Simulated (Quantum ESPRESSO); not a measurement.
# Collinear magnetic orders of Pr3AlN with Quantum ESPRESSO, part 2 of 2

Does Pr3AlN prefer parallel or opposed moments, or none?

Quantum ESPRESSO 7.5; PBE with U = 4.8 eV on Pr f (atomic projectors); plane waves with SSSP 1.3 efficiency PBE potentials, no spin-orbit coupling.

So far, absolute magnetization (μB): step 2 (start 1: ferro +++) 8.00.

### 3. Start 2: ferri ++−

pw.in reads:

```
&CONTROL
  calculation = 'scf'
  prefix = 'pwscf'
  outdir = './tmp'
  pseudo_dir = './pseudo'
  disk_io = 'nowf'
/
&SYSTEM
  ibrav = 0
  nat = 5
  ntyp = 4
  ecutwfc = 60
  ecutrho = 480
  nbnd = 34
  occupations = 'smearing'
  smearing = 'fd'
  degauss = 0.00073499
  nspin = 2
  starting_magnetization(1) = 0.1538
  starting_magnetization(2) = -0.1538
  starting_magnetization(3) = 0
  starting_magnetization(4) = 0
/
&ELECTRONS
  conv_thr = 1d-08
  electron_maxstep = 150
  mixing_beta = 0.3
/
ATOMIC_SPECIES
Pr1   140.9077 Pr.paw.z_13.atompaw.wentzcovitch.v1.2.upf
Pr2   140.9077 Pr.paw.z_13.atompaw.wentzcovitch.v1.2.upf
Al     26.9815 Al.pbe-n-kjpaw_psl.1.0.0.UPF
N      14.0070 N.pbe-n-radius_5.UPF
CELL_PARAMETERS angstrom
   5.0424066000    0.0000000000    0.0000000000
   0.0000000000    5.0424066000    0.0000000000
   0.0000000000    0.0000000000    5.0424066000
ATOMIC_POSITIONS crystal
Pr1     0.5000000000    0.5000000000    0.0000000000
Pr1     0.5000000000    0.0000000000    0.5000000000
Pr2     0.0000000000    0.5000000000    0.5000000000
Al      0.0000000000    0.0000000000    0.0000000000
N       0.5000000000    0.5000000000    0.5000000000
K_POINTS automatic
6 6 6 0 0 0
HUBBARD {atomic}
U Pr1-4f 4.8000
U Pr2-4f 4.8000
```

On the command line:

```console
$ OMP_NUM_THREADS=1 mpirun -n 4 pw.x -nk 4 -in pw.in > pw.out
```

What it wrote:

```text
[banner, memory and clock lines left out]
Program PWSCF v.7.5 starts

     file Pr.paw.z_13.atompaw.wentzcovitch.v1.2.upf: wavefunction(s)  6S 0P 5D 0D 0F renormalized
     file Pr.paw.z_13.atompaw.wentzcovitch.v1.2.upf: wavefunction(s)  6S 0P 5D 0D 0F renormalized
     file Al.pbe-n-kjpaw_psl.1.0.0.UPF: wavefunction(s)  3S 3P renormalized
     Message from routine setup:
     using ibrav=0 with symmetry is DISCOURAGED, use correct ibrav instead

     bravais-lattice index     =            0
     lattice parameter (alat)  =       9.5288  a.u.
     unit-cell volume          =     865.1874 (a.u.)^3
     number of atoms/cell      =            5
     number of atomic types    =            4
     number of electrons       =        47.00
     number of Kohn-Sham states=           34
     kinetic-energy cutoff     =      60.0000  Ry
     charge density cutoff     =     480.0000  Ry
     scf convergence threshold =      1.0E-08
     mixing beta               =       0.3000
     number of iterations used =            8  plain     mixing
     Exchange-correlation= PBE
                           (   1   4   3   4   0   0   0)
     Hubbard projectors: atomic
     Hubbard parameters of DFT+U (Dudarev formulation) in eV:
     U(Pr1-4f) =  4.8000
     U(Pr2-4f) =  4.8000

     Internal variables: lda_plus_u =T, lda_plus_u_kind = 0

     Internal variables: orbital_resolved =F, hub_pot_fix =F, apply_U = F

     celldm(1)=   9.528767  celldm(2)=   0.000000  celldm(3)=   0.000000
     celldm(4)=   0.000000  celldm(5)=   0.000000  celldm(6)=   0.000000

     crystal axes: (cart. coord. in units of alat)
               a(1) = (   1.000000   0.000000   0.000000 )
               a(2) = (   0.000000   1.000000   0.000000 )
               a(3) = (   0.000000   0.000000   1.000000 )

     reciprocal axes: (cart. coord. in units 2 pi/alat)
               b(1) = (  1.000000  0.000000  0.000000 )
               b(2) = (  0.000000  1.000000  0.000000 )
               b(3) = (  0.000000  0.000000  1.000000 )

     PseudoPot. # 1 for Pr read from file:
     Pr.paw.z_13.atompaw.wentzcovitch.v1.2.upf
     Pseudo is Projector augmented-wave + core cor, Zval = 13.0

     PseudoPot. # 2 for Pr read from file:
     Pr.paw.z_13.atompaw.wentzcovitch.v1.2.upf
     Pseudo is Projector augmented-wave + core cor, Zval = 13.0

     PseudoPot. # 3 for Al read from file:
     Al.pbe-n-kjpaw_psl.1.0.0.UPF
     Pseudo is Projector augmented-wave + core cor, Zval =  3.0

     PseudoPot. # 4 for N  read from file:
     N.pbe-n-radius_5.UPF
     Pseudo is Ultrasoft + core correction, Zval =  5.0

     atomic species   valence    mass     pseudopotential
     Pr1              13.00   140.90770     Pr( 1.00)
     Pr2              13.00   140.90770     Pr( 1.00)
     Al                3.00    26.98150     Al( 1.00)
     N                 5.00    14.00700     N ( 1.00)

     Starting magnetic structure
     atomic species   magnetization
     Pr1             0.154
     Pr2            -0.154
     Al              0.000
     N               0.000

     16 Sym. Ops., with inversion, found

   Cartesian axes

     site n.     atom                  positions (alat units)
         1        Pr1    tau(   1) = (   0.5000000   0.5000000   0.0000000  )
         2        Pr1    tau(   2) = (   0.5000000   0.0000000   0.5000000  )
         3        Pr2    tau(   3) = (   0.0000000   0.5000000   0.5000000  )
         4        Al     tau(   4) = (   0.0000000   0.0000000   0.0000000  )
         5        N      tau(   5) = (   0.5000000   0.5000000   0.5000000  )

     number of k points=    40  Fermi-Dirac smearing, width (Ry)=  0.0007
                       cart. coord. in units 2pi/alat
        k(    1) = (   0.0000000   0.0000000   0.0000000), wk =   0.0046296
        k(    2) = (   0.0000000   0.0000000   0.1666667), wk =   0.0185185
        k(    3) = (   0.0000000   0.0000000   0.3333333), wk =   0.0185185
        k(    4) = (   0.0000000   0.0000000  -0.5000000), wk =   0.0092593
        k(    5) = (   0.0000000   0.1666667   0.1666667), wk =   0.0185185
        [... 35 further k-points ...]

     Dense  grid:   153411 G-vectors     FFT dimensions: (  72,  72,  72)

     Smooth grid:    54339 G-vectors     FFT dimensions: (  48,  48,  48)

     Generating pointlists ...
     new r_m :   0.2063 (alat units)  1.9653 (a.u.) for type    1
     new r_m :   0.2063 (alat units)  1.9653 (a.u.) for type    2
     new r_m :   0.2917 (alat units)  2.7794 (a.u.) for type    3
     new r_m :   0.2063 (alat units)  1.9653 (a.u.) for type    4

     Initial potential from superposition of free atoms

     starting charge      46.9755, renormalised to      47.0000

     STARTING HUBBARD OCCUPATIONS:

     =================== HUBBARD OCCUPATIONS ===================
     ------------------------ ATOM    1 ------------------------
     Tr[ns(  1)] (up, down, total) =   2.00000  0.00000  2.00000
     Atomic magnetic moment for atom   1 =   2.00000
     [... lines left out ...]
     ------------------------ ATOM    2 ------------------------
     Tr[ns(  2)] (up, down, total) =   2.00000  0.00000  2.00000
     Atomic magnetic moment for atom   2 =   2.00000
     [... lines left out ...]
     ------------------------ ATOM    3 ------------------------
     Tr[ns(  3)] (up, down, total) =   0.00000  2.00000  2.00000
     Atomic magnetic moment for atom   3 =  -2.00000
     [... lines left out ...]
     Number of occupied Hubbard levels =    6.0000

     Atomic wfc used for Hubbard projectors are NOT orthogonalized

     Starting wfcs are  104 randomized atomic wfcs
     Checking if some PAW data can be deallocated...

     Self-consistent Calculation

     iteration #  1     ecut=    60.00 Ry     beta= 0.30
     Davidson diagonalization with overlap
     ethr =  1.00E-02,  avg # of iterations =  1.3

     =================== HUBBARD OCCUPATIONS ===================
     ------------------------ ATOM    1 ------------------------
     Tr[ns(  1)] (up, down, total) =   0.59998  0.06272  0.66270
     Atomic magnetic moment for atom   1 =   0.53726
     [... lines left out ...]
     ------------------------ ATOM    2 ------------------------
     Tr[ns(  2)] (up, down, total) =   0.59998  0.06272  0.66270
     Atomic magnetic moment for atom   2 =   0.53726
     [... lines left out ...]
     ------------------------ ATOM    3 ------------------------
     Tr[ns(  3)] (up, down, total) =   0.07405  2.78390  2.85794
     Atomic magnetic moment for atom   3 =  -2.70985
     [... lines left out ...]
     Number of occupied Hubbard levels =    4.1833

     total energy              =   -1582.50178891 Ry
     estimated scf accuracy    <       3.85624929 Ry

     total magnetization       =    -1.25 Bohr mag/cell
     absolute magnetization    =     4.46 Bohr mag/cell

     iteration #  2     ecut=    60.00 Ry     beta= 0.30
     Davidson diagonalization with overlap
     ethr =  8.20E-03,  avg # of iterations =  4.4

     total energy              =   -1579.98611844 Ry
     estimated scf accuracy    <      72.49971402 Ry

     total magnetization       =     6.63 Bohr mag/cell
     absolute magnetization    =     6.81 Bohr mag/cell

     [... further iterations left out ...]

     iteration # 42     ecut=    60.00 Ry     beta= 0.30
     Davidson diagonalization with overlap
     ethr =  3.31E-11,  avg # of iterations =  9.8

     total energy              =   -1584.77463097 Ry
     estimated scf accuracy    <       0.00000001 Ry

     total magnetization       =     2.02 Bohr mag/cell
     absolute magnetization    =     6.53 Bohr mag/cell

     iteration # 43     ecut=    60.00 Ry     beta= 0.30
     Davidson diagonalization with overlap
     ethr =  2.71E-11,  avg # of iterations =  5.3

     Magnetic moment per site  (integrated on atomic sphere of radius R)
     atom   1 (R=0.206)  charge=  8.9859  magn=  1.9411
     atom   2 (R=0.206)  charge=  8.9859  magn=  1.9411
     atom   3 (R=0.206)  charge=  8.9880  magn= -1.9547
     atom   4 (R=0.292)  charge=  2.6233  magn= -0.0141
     atom   5 (R=0.206)  charge=  5.4124  magn= -0.0209

     End of self-consistent calculation

     =================== HUBBARD OCCUPATIONS ===================
     ------------------------ ATOM    1 ------------------------
     Tr[ns(  1)] (up, down, total) =   2.05555  0.05664  2.11219
     Atomic magnetic moment for atom   1 =   1.99891
     [... lines left out ...]
     ------------------------ ATOM    2 ------------------------
     Tr[ns(  2)] (up, down, total) =   2.05555  0.05664  2.11219
     Atomic magnetic moment for atom   2 =   1.99891
     [... lines left out ...]
     ------------------------ ATOM    3 ------------------------
     Tr[ns(  3)] (up, down, total) =   0.05521  2.06509  2.12031
     Atomic magnetic moment for atom   3 =  -2.00988
     [... lines left out ...]
     Number of occupied Hubbard levels =    6.3447

     [... lines left out ...]
     the Fermi energy is    10.8796 ev

!    total energy              =   -1584.77463099 Ry
     estimated scf accuracy    <          4.8E-09 Ry
     smearing contrib. (-TS)   =      -0.00008149 Ry
     internal energy E=F+TS    =   -1584.77454950 Ry

     The total energy is F=E-TS. E is the sum of the following terms:
     one-electron contribution =     -73.94375808 Ry
     hartree contribution      =      70.12651978 Ry
     xc contribution           =     -44.18529805 Ry
     ewald contribution        =    -243.83389457 Ry
     Hubbard energy            =       0.06770852 Ry
     one-center paw contrib.   =   -1293.00582711 Ry

     total magnetization       =     2.03 Bohr mag/cell
     absolute magnetization    =     6.53 Bohr mag/cell

     convergence has been achieved in  43 iterations
```

The job ended after 12 min (4 MPI ranks of Arm Neoverse V1, shared host; peak memory 2.5 GiB; 48 min of CPU time).

Spin moment in the atom's sphere by atom:

| atom | spin moment in the atom's sphere (μB) |
| --- | --- |
| Pr1 | 1.94 |
| Pr2 | 1.94 |
| Pr3 | -1.95 |
| Al4 | -0.01 |
| N5 | -0.02 |

Read from the output:

- smearing term TS: 0.001109 eV
- magnetization: 2.025 μB
- absolute magnetization: 6.528 μB
- final state: ferrimagnetic

### 4. Run 3 (no spin polarisation)

pw.in reads:

```
&CONTROL
  calculation = 'scf'
  prefix = 'pwscf'
  outdir = './tmp'
  pseudo_dir = './pseudo'
  disk_io = 'nowf'
/
&SYSTEM
  ibrav = 0
  nat = 5
  ntyp = 3
  ecutwfc = 60
  ecutrho = 480
  nbnd = 33
  occupations = 'smearing'
  smearing = 'fd'
  degauss = 0.00073499
/
&ELECTRONS
  conv_thr = 1d-08
  electron_maxstep = 150
  mixing_beta = 0.3
/
ATOMIC_SPECIES
Pr    140.9077 Pr.paw.z_13.atompaw.wentzcovitch.v1.2.upf
Al     26.9815 Al.pbe-n-kjpaw_psl.1.0.0.UPF
N      14.0070 N.pbe-n-radius_5.UPF
CELL_PARAMETERS angstrom
   5.0424066000    0.0000000000    0.0000000000
   0.0000000000    5.0424066000    0.0000000000
   0.0000000000    0.0000000000    5.0424066000
ATOMIC_POSITIONS crystal
Pr      0.5000000000    0.5000000000    0.0000000000
Pr      0.5000000000    0.0000000000    0.5000000000
Pr      0.0000000000    0.5000000000    0.5000000000
Al      0.0000000000    0.0000000000    0.0000000000
N       0.5000000000    0.5000000000    0.5000000000
K_POINTS automatic
6 6 6 0 0 0
HUBBARD {atomic}
U Pr-4f 4.8000
```

What it wrote:

```text
     [... lines left out ...]
Program PWSCF v.7.5 starts
     [... lines left out ...]
     number of atoms/cell      =            5
     [... lines left out ...]
     number of electrons       =        47.00
     number of Kohn-Sham states=           33
     kinetic-energy cutoff     =      60.0000  Ry
     charge density cutoff     =     480.0000  Ry
     scf convergence threshold =      1.0E-08
     [... lines left out ...]
     48 Sym. Ops., with inversion, found
     [... lines left out ...]
     number of k points=    20  Fermi-Dirac smearing, width (Ry)=  0.0007
     [... lines left out ...]
     iteration # 35     ecut=    60.00 Ry     beta= 0.30
     [... lines left out ...]
     Tr[ns(  1)] =   2.11100
     [... lines left out ...]
     Tr[ns(  2)] =   2.11100
     [... lines left out ...]
     Tr[ns(  3)] =   2.11100
     [... lines left out ...]
     the Fermi energy is    10.8833 ev
!    total energy              =   -1584.51823808 Ry
     estimated scf accuracy    <          9.4E-09 Ry
     smearing contrib. (-TS)   =      -0.00010589 Ry
     [... lines left out ...]
     convergence has been achieved in  35 iterations
```

Wall time 3.1 min (4 MPI ranks); peak memory 2 GiB; 12 min of CPU time.

This step gave:

```
smearing term TS : 0.001441 eV
final state      : non-magnetic (no spin polarisation)
```

### 5. Ranking

An order is kept where moments of 0.15 μB or more survive with the typed signs; meshes match where a doubled cell samples the same k points as the first cell.

Ferrimagnetic means that a moment over 0.15 μB on a transition or rare-earth metal, induced ones included, opposes the net moment. Orders:

| start | final state | typed order kept | energy over the lowest (meV a seeded atom) | largest site moment (μB) | net moment (μB a cell of the first run) | mesh matched | CPU time (s) |
| --- | --- | --- | --- | --- | --- | --- | --- |
| ferro +++ | ferromagnetic | yes | 882.2 | 2.201 | 7.259 | yes | 1326 |
| ferri ++- | ferrimagnetic | yes | 0 | 1.955 | 2.025 | yes | 2904 |
| no spin polarisation | non-magnetic | - | 1163 | 0 | 0 | yes | 736.6 |

### 6. Fillings of the first corrected shells

| start | type | spin | occupation numbers |
| --- | --- | --- | --- |
| ferro +++ | Pr | up | 0.003 0.003 0.010 0.010 0.665 0.694 0.963 |
| ferro +++ | Pr | down | 0.001 0.002 0.003 0.003 0.009 0.009 0.017 |
| ferro +++ | Pr | up | 0.003 0.003 0.010 0.010 0.665 0.694 0.963 |
| ferro +++ | Pr | down | 0.001 0.002 0.003 0.003 0.009 0.009 0.017 |
| ferri ++- | Pr1 | up | 0.003 0.003 0.014 0.015 0.028 0.996 0.997 |
| ferri ++- | Pr1 | down | 0.002 0.003 0.003 0.005 0.011 0.012 0.020 |
| ferri ++- | Pr1 | up | 0.003 0.003 0.014 0.015 0.028 0.996 0.997 |
| ferri ++- | Pr1 | down | 0.002 0.003 0.003 0.005 0.011 0.012 0.020 |

### 7. What came out

| Quantity | Value |
| --- | --- |
| moments, largest by run | 2.20, 1.95, 0 μB |
| spread of the energies of the runs with moments | 882 meV a seeded atom |

What this shows: Under a U these runs seem to end in unlike orbital states: the fillings of their corrected shells differ, or their energies lie too far apart for exchange alone. The differences are then no exchange energies, and the ranking says little of the magnetic order. Seeding all runs from one set of occupation matrices is the usual remedy. Open 4f shells have many stationary orbital fillings, so the state need not be the lowest, and spin-only moments miss the orbital part.

[Logs and program files are shortened in this print: banners, set-up blocks, solver, clock and traceback lines can be left out without a mark of their own.]

[Logs are printed without paths, hosts, clocks, repeated set-up lines and the standing remarks that a program may print on its own settings, such as how far it seeks lower states.]

[Hosts, paths, dates, database ids (printed as entryN), source tags and the programs' standing remarks are cut or masked in the printed files.]

[Where a cell is said to come from a database of computed structures, the database is the Materials Project.]
